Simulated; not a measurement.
# Charge state +1 of Cl_O in In2O3 (R-3c), part 2 of 2

Wanted: the geometry of Cl_O at charge +1 in In2O3 (R-3c), and the states that it brings. We take a cell of 80 host atoms with 1 O taken out and 1 Cl put in.

Plane-wave PAW DFT, r2SCAN; relaxation and single points of a defect supercell at fixed charge in a uniform background.

So far: Starting point; Relaxing the atoms, r2SCAN.

## 3. Single point on the relaxed structure

Level of this step: plane-wave PAW DFT, r2SCAN; single point of a charged defect supercell on the structure relaxed with r2SCAN; PAW set soft_1.

Defect states can disperse in a cell of this size, so the energy is taken again at a 2×2×2 shifted mesh, on the relaxed structure. This run also reports how far each state near the gap is spread.

The sampling is now a 2×2×2 shifted mesh.

The input, qp1.point/input.yaml:

```yaml
crystal:
  checkpoint: "../qp1.relax.run"
  host: checkpoint
total_charge: 1
basis:
  ecutwfc: 500
  xc_grid: 2
hamiltonian:
  xc: r2scan
  pseudopotentials: { kind: paw, paw: { folder: soft_1 } }
kpoints:
  mp_grid: { grid: [2, 2, 2], shift: [0.5, 0.5, 0.5] }
scf:
  occupations: { method: fermi_dirac, width: 0.01 }
  max_iter: 80
output:
  forces: true
  eigenvalues: true
  charged_corrections:
    epsilon: [5.22, 5.22, 4.98]
    static_epsilon: [12.14, 12.14, 15.15]
    defect_position: [0.523294, 0.375, 0.726706]
  eigenstates: { localisation: true }
  populations: true
  band_densities: [{ bands: [v1, v1] }, { bands: [c1, c1] }]
  write_density: true
  write_potential: true
  volumetric_format: npy
checkpoint:
  read: "../qp1.relax.run"
  write: "../qp1.point.run"
  compress: false
  write_wavefunctions: false
  write_every: 100000
```

Launch:

```sh
dft run input.yaml --threads 4 --pin off --max-ram 15073MiB --backend cpu --events-out ev --progress --plain --runs-dir out
```

Numbers of over 12 decimals in the logs are rounded to 6 here.

The program printed:

```text
[...]
crystal.checkpoint: the structure is that of <dir>, a `relax` run, at its step 5: its result, under r2scan at a charge of 1 e; 80 atoms read, 0 with a starting moment; crystal.structure_sha256 for this input is
[...]
Crystal: 80 atoms, lattice volume = 1020.616 Å³
Basis set: ecut = 500 eV, 25859 PW (Γ), exchange–correlation on 180×180×180 points (8 copies of the dense FFT grid, shifted against one another)
Bands: 432, of which v1, the nominal top of the filled ones, is band 352 counted from 1 (351 counted from 0)
Symmetry: 1 space group operations
[...]
k-points: 4 of 8 (time reversal used)
[...]
Stability of the state it starts from, as read at its close in the unpolarized treatment: not read negative (Ritz values of 1 − χ₀K, real part plus size of imaginary part, from 1.1 to 1.4, by its mixing steps under no symmetry)
[...]
SCF iter   6: F=-207419.278426 eV  HF=-207419.278426 eV  |F-HF|=7.51e-9  |Δ(HF+E_count)|=   1.41e-7  Δρ=1.82e-6  dr2=3.69e-8  dr2_τ=3.01e-9  ethr=1.42e-11  ⟨swp⟩=7.2  Hψ=11475  notcnv=0
SCF 1 converged in 6 iterations: F = -207419.278426 eV  dr2 = 3.69e-8
[...]
SCF converged after 6 iterations
Free energy (F): -207419.278426 eV
[...]
Internal energy: -207419.278426 eV  (E = F + TS)
E sigma→0 (E₀):  -207419.278426 eV
Fermi energy:    9.747007 eV
[...]
--- Forces (eV/Å), atoms counted from 1 ---
  atom   1  In    -0.00270728    -0.00060808     0.00076380
  atom   2  In     0.00280275    -0.00006523    -0.00445205
  [... 3 atoms left out ...]
  atom   6  O     -0.01024875     0.02126315    -0.00289476
  [... 4 atoms left out ...]
  atom  11  In    -0.00194754    -0.00158253    -0.00835972
  atom  12  In    -0.00089362    -0.00070411     0.01155120
  [... 5 atoms left out ...]
  atom  18  O      0.01354929     0.01374403     0.00276604
  atom  19  O     -0.01962267     0.00052081     0.00209357
  [... 17 atoms left out ...]
  atom  37  O      0.02632043     0.00134542    -0.00141574
  atom  38  O      0.00549399     0.02116200    -0.00075803
  [... 14 atoms left out ...]
  atom  53  In    -0.00518330     0.00334015    -0.00385284
  [... 1 atom left out ...]
  atom  55  Cl    -0.01183347    -0.02058592    -0.00285344
  [... 18 atoms left out ...]
  atom  74  In     0.00433214    -0.00202140     0.00582782
  [... 6 atoms left out ...]
  max |Σ_I F_I| component: 5.75e-5 eV/Å
[...]
F Makov-Payne    = n/a  (the rows are of the electrons' constant alone; dft place-levels tells what screens the charge)
[...]
--- Band table (eV) ---
[...]
[... further k-points left out ...]
--- Löwdin populations: 80 sites ---
  site symbol       q [e]
     0     In     11.7307
     1     In     11.7326
  [... 3 atoms left out ...]
     5      O      6.7810
  [... 4 atoms left out ...]
    10     In     11.7774
    11     In     11.7774
  [... 5 atoms left out ...]
    17      O      6.7820
    18      O      6.7792
  [... 17 atoms left out ...]
    36      O      6.7810
    37      O      6.7821
  [... 14 atoms left out ...]
    52     In     11.8012
  [... 1 atom left out ...]
    54     Cl      7.0492
  [... 18 atoms left out ...]
    73     In     11.8011
  [... 6 atoms left out ...]
  spilling = 0.003688 (of n_electrons = 704.000000)
--- Band densities, each state counted as filled ---
  window                                       electrons  max residual (eV)  cut levels
  bands: [v1, v1]                               2.000000             2.3e-9           0
  bands: [c1, c1]                               2.000000             4.7e-5           0
```

It took 3.7 min on 4 threads of Arm Neoverse V2, shared host; peak memory 9.5 GiB.

In the SCF lines HF is the Harris–Foulkes energy and dr2 the Hartree energy of the density residual, in eV; the loop may stop once dr2 is under the threshold and the program's other checks hold. Hψ counts applications of the Hamiltonian.

Under r2SCAN at a 2×2×2 shifted mesh the largest force component on this structure is 0.03 eV/Å.

States next to the filling edge at the first k-point, on the run's own zero (eigenstates.tsv). The participation number counts the atoms that a state is spread over, of 80; bands count from 0.

```tsv
spin	band	energy (eV)	occupation	participation	largest share on	share
both	346	8.522	2.00	43.7	O19	0.04
both	347	8.535	2.00	39.6	O76	0.06
both	348	8.543	2.00	45.1	O9	0.04
both	349	8.579	2.00	44.8	O69	0.04
both	350	8.586	2.00	34.2	O17	0.05
both	351	8.597	2.00	35.3	O27	0.05
both	352	10.885	0.00	79.4	In11	0.02
both	353	12.699	0.00	79.3	In11	0.02
both	354	13.909	0.00	54.8	In11	0.05
both	355	13.989	0.00	70.1	In54	0.02
both	356	14.016	0.00	70.4	In33	0.03
```

Under r2SCAN at the first k-point of a 2×2×2 shifted mesh, the highest filled state is spread over 35 of 80 atoms, and the lowest empty one, 2.29 eV above it, is spread over 79 of 80 atoms.

Valence electrons by atom (Löwdin), nearest atoms first, with the excess over far atoms of the same element, which can also hold differences between inequivalent host sites (the log counts sites from 0):

```tsv
atom	distance from the centre (Å)	electrons	excess
Cl55	0.19	7.049	-
In11	2.44	11.777	0.047
In12	2.45	11.777	0.047
In74	2.51	11.801	0.070
In53	2.52	11.801	0.070
O37	2.81	6.781	0.000
O6	2.81	6.781	0.000
O38	2.97	6.782	0.002
```

Smooth density of the highest filled band in the bc plane at fractional x = 0.523, through the centre, with atoms of O and In and Cl within 0.45 Å of it.

Ten steps, logarithmic in the rise over the least value, from '0' (0.000 Å⁻³) to '9' (0.055 Å⁻³), each cell a mean:
```
000000000011100000000000000121000
000000000000000000000000000000000
111000000000000001100000000000000
234310000000000012332000011210000
246642000011100013576310013553100
025764100012221002478620002587410
002565310012222100246631001378520
000234210001222100012331000257631
011101100000111100000110000013431
012200012211000000001100000000110
001110012332100000002210001110000
000000001233200000000110001111000
000000000001100000000000000010000
000000000000000000000000000000000
011000000000000001110000000000000
123310000121000012443100012220000
135652001345310002577420024654100
136885200258852001368631014798420
014686310137985200135531002589741
001344310013576310012220000258863
012211100000233211221000000023542
023420000110001100222000011101121
002330001221000000022100012210000
000110001122100000000000012321000
```
Columns run along b (11.6 Å), rows up along c (11.6 Å). Atoms in or near the plane, at fractional coordinates: O at (0.12, 0.77), O at (0.62, 0.28), O at (0.63, 0.77), In at (0.07, 0.07), O at (0.37, 0.23), In at (0.07, 0.57), Cl at (0.37, 0.71), In at (0.57, 0.08), O at (0.88, 0.23), O at (0.87, 0.73).

Smooth density of the lowest empty band in the bc plane at fractional x = 0.523, through the centre, with atoms of O and In and Cl within 0.45 Å of it.

Values in units of 1e-2 Å⁻³, 13 rows by 16 columns, each cell a mean:
```
0.2 0.2 0.2 0.2 0.1 0.1 0.2 0.3 0.2 0.2 0.2 0.2 0.1 0.1 0.2 0.2
0.1 0.1 0.1 0.1 0.1 0.1 0.3 0.3 0.1 0.1 0.1 0.1 0.1 0.2 0.3 0.3
0.1 0.4 0.1 0.1 0.1 0.3 0.1 0.1 0.1 0.4 0.2 0.1 0.1 0.4 0.2 0.2
0.1 0.4 0.3 0.1 0.1 0.4 0.5 0.1 0.1 0.3 0.4 0.1 0.1 1.0 1.7 0.1
0.3 0.3 0.1 0.1 0.1 0.1 0.3 0.2 0.2 0.2 0.2 0.1 0.1 0.1 0.2 0.1
0.3 0.1 0.3 0.1 0.1 0.1 0.0 0.0 0.2 0.3 0.2 0.2 0.1 0.1 0.1 0.2
0.3 0.3 0.3 0.2 0.1 0.1 0.2 0.1 0.1 0.2 0.2 0.3 0.1 0.1 0.1 0.2
0.2 0.1 0.2 0.1 0.2 0.2 0.3 0.3 0.1 0.1 0.1 0.2 0.2 0.2 0.3 0.3
0.1 0.1 0.1 0.1 0.1 0.1 0.3 0.3 0.1 0.1 0.1 0.2 0.1 0.1 0.3 0.3
0.1 0.5 0.3 0.1 0.1 1.0 0.9 0.1 0.1 0.7 0.4 0.1 0.1 1.0 0.9 0.1
0.3 0.2 0.2 0.1 0.1 0.3 1.2 0.2 0.2 0.2 0.1 0.1 0.2 0.3 1.3 0.2
0.3 0.2 0.3 0.1 0.1 0.1 0.1 0.1 0.3 0.1 0.2 0.1 0.1 0.1 0.1 0.1
0.3 0.3 0.3 0.2 0.1 0.1 0.1 0.2 0.3 0.3 0.3 0.2 0.1 0.1 0.1 0.2
```
Columns run along b (11.6 Å), rows up along c (11.6 Å). Atoms in or near the plane, at fractional coordinates: O at (0.12, 0.77), O at (0.62, 0.28), O at (0.63, 0.77), In at (0.07, 0.07), O at (0.37, 0.23), In at (0.07, 0.57), Cl at (0.37, 0.71), In at (0.57, 0.08), O at (0.88, 0.23), O at (0.87, 0.73).

Valence density in the bc plane at fractional x = 0.523, through the centre, with atoms of O and In and Cl within 0.45 Å of it. It is the smooth field of the valence electrons, not physical close to the nuclei.

Ten steps, logarithmic in the rise over the least value, from '0' (0.0 e/Å³) to '9' (7.1 e/Å³), each cell a mean:
```
000122222344432000012222123443210
000001111123443210000111112344421
111000001112344321110000011245532
333321001223233223332100112333433
356653112455542224566421134564322
247885322466664223578752235898632
235676422356666422357753224799853
444444321245666642334543212368764
577642211113456543455432111124444
589974211111123333578752222111122
268985322321100111368874233321001
024665322343210000135664334443100
001223222344321000012333223444210
000011111134553100000111112344321
111000000123454321110000111234432
233321001223344333443110112233333
345653212356542224676421124554322
246776322468974223578742235798632
224676532358997422357753224699853
344455421135787544544443212368864
577643221111344446886421111123444
479974212211011236898632221101122
257886322332100013688742233210000
013565322444310000245542234432000
```
Columns run along b (11.6 Å), rows up along c (11.6 Å). Atoms in or near the plane, at fractional coordinates: O at (0.12, 0.77), O at (0.62, 0.28), O at (0.63, 0.77), In at (0.07, 0.07), O at (0.37, 0.23), In at (0.07, 0.57), Cl at (0.37, 0.71), In at (0.57, 0.08), O at (0.88, 0.23), O at (0.87, 0.73).

## 4. Summary of results

| Property | Result |
| --- | --- |
| charge | +1 |
| total moment | none, the run has no spin polarisation |
| energy gained in the first finished relaxation of this state as set up | 5.21 eV, from the randomly displaced start |
| largest displacement from the ideal sites | 0.39 Å |
| neighbours of Cl55 | In 2.42, In 2.42, In 2.59, In 2.59, O 2.98, O 2.98, O 3.01, O 3.01 Å |
| move of Cl55 off its site | 0.20 Å |
| highest filled state at the first k-point | spread over 35 of 80 atoms |
| lowest empty state at the first k-point | 2.29 eV above it, spread over 79 of 80 atoms |

What this shows: At charge +1 the cell relaxes by 5.21 eV from its start (a figure that depends in part on that start) in its first finished relaxation; after the last one (r2SCAN) atoms stand up to 0.39 Å from the ideal sites; at the first k-point the highest filled state is spread over 35 of 80 atoms and the lowest empty one lies 2.29 eV above it. The energy fell by 5.208 eV from the randomly displaced start; against the sites as typed, In53 ends farthest off, by 0.39 Å, once the mean shift is taken out. What this leaves open: r2SCAN makes the gap too small and tends to spread out bound carriers; spin–orbit coupling, which can matter with heavy atoms, is left out.

[Logs are printed without paths, hosts, clocks, repeated set-up lines and the standing remarks that a program may print on its own settings, such as how far it seeks lower states.]

[Hosts, paths, dates, database ids (printed as entryN), source tags and the programs' standing remarks are cut or masked in the printed files.]

[A defect's name tells the site on which it was built; relaxed atoms can leave that site.]

[For some hosts the program warned that the k-mesh of the response run may be too coarse for force constants and the static dielectric constant; such warnings are not shown here.]
